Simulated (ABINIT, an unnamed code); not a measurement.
# How the form of the self-energy moves the gap of KCl (Pm-3m), part 2 of 2

Aim: compare treatments of exchange, screening and correlation for the gap of KCl (Pm-3m).

ABINIT 10.8.3; LDA and many-body steps on it, plane waves. Known limits of the many-body steps: not at the basis limit; coarse k mesh.

So far. Step 5 (G0W0, Hybertsen-Louie plasmon pole): Against G0W0 in ABINIT (4×4×4 mesh, 76 bands, screening to 141.5 eV, Godby-Needs plasmon pole), the gap moves by +0.254 eV. Step 6 (G0W0, Engel-Farid plasmon pole): Against G0W0 in ABINIT (4×4×4 mesh, 76 bands, screening to 141.5 eV, Godby-Needs plasmon pole), the gap moves by +0.075 eV.

### 7. One-shot Hartree-Fock

This step: one-shot Hartree-Fock on LDA, plane waves, norm-conserving pseudopotentials.

run.abi reads:

```
acell 3*1.0 Angstrom
rprim 
  3.839196000000 0.000000000000 0.000000000000
  0.000000000000 3.839196000000 0.000000000000
  0.000000000000 0.000000000000 3.839196000000
ntypat 2
znucl 19 17
natom 2
typat 1 2
xred 
  0.000000000000 0.000000000000 0.000000000000
  0.500000000000 0.500000000000 0.500000000000
pp_dirpath "pseudos"
pseudos "K.upf, Cl.upf"
ecut 32
ngkpt 4 4 4
nshiftk 1
shiftk 0 0 0
kptopt 1
chksymbreak 0
istwfk *1
occopt 1
irdwfk 1
optdriver 4
nband 12
gwcalctyp 5
ecutsigx 32
symsigma 1
nkptgw 2
kptgw 
  0.5000000000 0.5000000000 0.0000000000
  0.0000000000 0.0000000000 0.0000000000
bdgw 
  6 10
  6 11
ixc_sigma 40
fftgw 31
indata_prefix "in"
outdata_prefix "out"
tmpdata_prefix "tmp"
```

Launch:

```
$ OMP_NUM_THREADS=1 mpirun -n 4 abinit run.abi > log
```

Output:

```text
.Version 10.8.3 of ABINIT. v10.8.2 released Aug 2026.

 Symmetries : space group Pm -3 m (#221); Bravais cP (primitive cubic)
[... echo of the input left out ...]
== DATASET  1 ==================================================================
-   mpi_nproc: 4, omp_nthreads: 1 (-1 if OMP is not activated)

--- !DatasetInfo
iteration_state: {dtset: 1, }
dimensions: {natom: 2, nkpt: 10, mband: 12, nsppol: 1, nspinor: 1, nspden: 1, mpw: 3362, }
cutoff_energies: {ecut:  32.0, pawecutdg:  -1.0, }
[...]
Band     E0 <VxcDFT>   SigX SigC(E0)      Z dSigC/dE  Sig(E)    E-E0       E
[...]
10   6.950  -8.940  -3.847   0.000   1.000   0.000  -3.847   5.092  12.042
       11   6.950  -8.940  -3.847   0.000   1.000   0.000  -3.847   5.092  12.042

== END DATASET(S) ==============================================================
================================================================================

 -outvars: echo values of variables after computation  --------
           etotal      0.0000000000E+00
            nband          12
             nkpt          10
          spgroup         221
 [... the other variables as echoed above ...]

 Calculation completed.
```

Hardware: 4 MPI ranks of Arm Neoverse V1, shared host.

Numbers from this step:

| Item | Value |
| --- | --- |
| quasiparticle gap on the points computed | 13.41 eV |
| starting gap on the mesh | 4.364 eV |
| k of the valence top | 0.5, 0.5, 0 |
| k of the conduction bottom | 0, 0, 0 |
| least direct quasiparticle gap on the computed points | 13.66 eV |

Against G0W0 in ABINIT (4×4×4 mesh, 76 bands, screening to 141.5 eV, Godby-Needs plasmon pole), the gap moves by +6.005 eV.

### 8. Screening, 4×4×4 mesh, 76 bands, screening to 141.5 eV

This step: RPA screening on LDA, plane waves, norm-conserving pseudopotentials.

run.abi, as its differences from that of step 7:

```diff
@@ -23,16 +23,14 @@
 irdwfk 1
-optdriver 4
-nband 12
-gwcalctyp 5
-ecutsigx 32
-symsigma 1
-nkptgw 2
-kptgw 
-  0.5000000000 0.5000000000 0.0000000000
-  0.0000000000 0.0000000000 0.0000000000
-bdgw 
-  6 10
-  6 11
-ixc_sigma 40
-fftgw 31
+optdriver 3
+nband 76
+ecuteps 5.2
+inclvkb 2
+awtr 1
+symchi 1
+gwcalctyp 2
+nfreqre 16
+freqremax 40 eV
+nfreqim 8
+spmeth 1
+nomegasf 120
 indata_prefix "in"
```

Output:

```text
.Version 10.8.3 of ABINIT. v10.8.2 released Aug 2026.

 Symmetries : space group Pm -3 m (#221); Bravais cP (primitive cubic)
[... echo of the input left out ...]
== DATASET  1 ==================================================================
-   mpi_nproc: 4, omp_nthreads: 1 (-1 if OMP is not activated)

--- !DatasetInfo
iteration_state: {dtset: 1, }
dimensions: {natom: 2, nkpt: 10, mband: 76, nsppol: 1, nspinor: 1, nspden: 1, mpw: 3362, }
cutoff_energies: {ecut:  32.0, pawecutdg:  -1.0, }
electrons: {nelect:   1.60000000E+01, charge:   0.00000000E+00, occopt:   1.00000000E+00, tsmear:   1.00000000E-02, }

 SCREENING: Calculation of the susceptibility and dielectric matrices

 Based on a program developped by R.W. Godby, V. Olevano, G. Onida, and L. Reining.
 Incorporated in ABINIT by V. Olevano, G.-M. Rignanese, and M. Torrent.
.Using double precision arithmetic ; gwpc =  8

[... cell and pseudopotentials left out ...]
--------------------------------------------------------------------------------

 ==== K-mesh for the wavefunctions ====
 Number of points in the irreducible wedge :    10
[... list of points left out ...]
 Together with 48 symmetry operations and time-reversal symmetry
 yields    64 points in the full Brillouin Zone.

 ==== Q-mesh for the screening function ====
 Number of points in the irreducible wedge :    10
[... list of points left out ...]
 Together with 48 symmetry operations and time-reversal symmetry
 yields    64 points in the full Brillouin Zone.

 setmesh: FFT mesh size selected  =    25x   25x   25
          total number of points  =        15625

 vcoul_init : cutoff-mode = AUXILIARY_FUNCTION
 q-points for optical limit:   1
     1)      0.000010    0.000020    0.000030

- screening: taking advantage of time-reversal symmetry
- Maximum band index for partially occupied states nbvw = 8
- Remaining bands to be divided among processors   nbcw = 68
- Number of bands treated by each node ~17

 Number of electrons calculated from density =   16.0000; Expected =   16.0000
 average of density, n =  0.041899
 r_s =    1.7861
 omega_plasma =   19.7450 [eV]

 calculating chi0 at frequencies [eV] :
  1    0.000000E+00    0.000000E+00
  2    2.666667E+00    0.000000E+00
  3    5.333333E+00    0.000000E+00
[...]
23    0.000000E+00    5.028705E+01
 24    0.000000E+00    7.080471E+01

--------------------------------------------------------------------------------
  q-point number  1        q = ( 0.000000, 0.000000, 0.000000) [r.l.u.]
--------------------------------------------------------------------------------
[... chi0 elements left out ...]
  [... further frequencies ...]

 No. of calculated frequencies >  15, stop printing
 For q-point:  0.000010 0.000020 0.000030
  dielectric constant =   2.5424
  dielectric constant without local fields =   2.9940

  Average fulfillment of the sum rule on Im[epsilon] for q-point    1 :     64.67  [%]
[... wings left out ...]
  q-point number  2        q = ( 0.250000, 0.000000, 0.000000) [r.l.u.]
--------------------------------------------------------------------------------
[... chi0 elements left out ...]
  [... further frequencies ...]

 No. of calculated frequencies >  15, stop printing
  Average fulfillment of the sum rule on Im[epsilon] for q-point    2 :     75.01  [%]

 [... 8 further q-points ...]
```

This step gave:

* ε∞ with local fields, on this mesh, along the program's q direction: 2.542
* the same without local fields: 2.994
* plasma frequency: 19.75 eV
* plane waves in the screening matrix: 203

### 9. G0W0, contour deformation

This step: G0W0 on LDA, plane waves, norm-conserving pseudopotentials.

run.abi, as its differences from that of step 8:

```diff
@@ -23,14 +23,16 @@
 irdwfk 1
-optdriver 3
+optdriver 4
 nband 76
+gwcalctyp 2
+ecutsigx 32
+symsigma 1
+nkptgw 2
+kptgw 
+  0.5000000000 0.5000000000 0.0000000000
+  0.0000000000 0.0000000000 0.0000000000
+bdgw 
+  6 10
+  6 11
 ecuteps 5.2
-inclvkb 2
-awtr 1
-symchi 1
-gwcalctyp 2
-nfreqre 16
-freqremax 40 eV
-nfreqim 8
-spmeth 1
-nomegasf 120
+irdscr 1
 indata_prefix "in"
```

Output:

```text
.Version 10.8.3 of ABINIT. v10.8.2 released Aug 2026.

 Symmetries : space group Pm -3 m (#221); Bravais cP (primitive cubic)
[... echo of the input left out ...]
== DATASET  1 ==================================================================
-   mpi_nproc: 4, omp_nthreads: 1 (-1 if OMP is not activated)

--- !DatasetInfo
iteration_state: {dtset: 1, }
dimensions: {natom: 2, nkpt: 10, mband: 76, nsppol: 1, nspinor: 1, nspden: 1, mpw: 3362, }
cutoff_energies: {ecut:  32.0, pawecutdg:  -1.0, }
[...]
Band     E0 <VxcDFT>   SigX SigC(E0)      Z dSigC/dE  Sig(E)    E-E0       E
[...]
11   6.950  -8.940  -3.847  -2.992   0.853  -0.173  -7.149   1.791   8.741
       11   0.000   0.000   0.000  -0.000   0.000   0.000  -0.000  -0.000  -0.000

== END DATASET(S) ==============================================================
================================================================================

 -outvars: echo values of variables after computation  --------
           etotal      0.0000000000E+00
            nband          76
             nkpt          10
          spgroup         221
 [... the other variables as echoed above ...]

 Calculation completed.
```

This step gave:

```
G0W0 gap on the points computed              : 7.36 eV
starting gap on the mesh                     : 4.364 eV
k of the valence top                         : 0.5, 0.5, 0
k of the conduction bottom                   : 0, 0, 0
least direct G0W0 gap on the computed points : 7.59 eV
```

Against G0W0 in ABINIT (4×4×4 mesh, 76 bands, screening to 141.5 eV, Godby-Needs plasmon pole), the gap moves by −0.046 eV.

### 10. The runs together

```
                               run   mesh  bands  screening cutoff (eV)  DFT gap (eV)  gap on the mesh (eV)  direct (eV)  ε∞ used
    G0W0, Godby-Needs plasmon pole  4×4×4     76                  141.5         4.364                 7.406        7.637     2.53
G0W0, Hybertsen-Louie plasmon pole  4×4×4     76                  141.5         4.364                 7.660        7.893     2.53
    G0W0, Engel-Farid plasmon pole  4×4×4     76                  141.5         4.364                 7.481        7.714     2.53
             one-shot Hartree-Fock  4×4×4      -                      -         4.364                13.411       13.660        -
         G0W0, contour deformation  4×4×4     76                  141.5         4.364                 7.360        7.590     2.54
```

### 11. Results

```json
{
  "G0W0, Godby-Needs plasmon pole": "7.406 eV",
  "G0W0, Hybertsen-Louie plasmon pole": "7.660 eV",
  "G0W0, Engel-Farid plasmon pole": "7.481 eV",
  "one-shot Hartree-Fock": "13.411 eV",
  "G0W0, contour deformation": "7.360 eV",
  "known limits": "not at the basis limit; coarse k mesh"
}
```

What this shows: G0W0, Hybertsen-Louie plasmon pole: +0.254 eV against G0W0, Godby-Needs plasmon pole. G0W0, Engel-Farid plasmon pole: +0.075 eV against G0W0, Godby-Needs plasmon pole. One-shot Hartree-Fock: +6.005 eV against G0W0, Godby-Needs plasmon pole. G0W0, contour deformation: −0.046 eV against G0W0, Godby-Needs plasmon pole. Bare exchange alone opens the gap to 13.41 eV; against G0W0, correlation takes back 6.00 eV. Bands and cutoff are finite, so the gap is not at the basis limit. The miss can reach some tenths of an eV and take either sign; the mesh is an error of its own. In the G0W0 runs levels were corrected at 2 k points alone, so a gap called «on the mesh» is the least over those, and an edge elsewhere would be missed. The 4×4×4 mesh is coarse for this cell, which bears on the long-range parts of exchange and screening.

[Paths, hosts, dates, memory and timing lines, banners, echoed tables and standing remarks are left out of the program output.]

[Logs are printed without paths, hosts, clocks, repeated set-up lines and the standing remarks that a program may print on its own settings, such as how far it seeks lower states.]

[Runs of the session that timed out or met a known fault of the program may be left out.]

[Hosts, paths, dates, database ids (printed as entryN), source tags and the programs' standing remarks are cut or masked in the printed files.]

[G0W0 gaps are taken among the corrected bands and points alone; a level outside them can change the order at an edge.]

[Where the unnamed code stands beside ABINIT at settings called matched, ABINIT's density can come from a denser mesh and the files from another edition; pairs whose starting gaps differed by over 0.03 eV were left out, so agreement reads better than it is.]
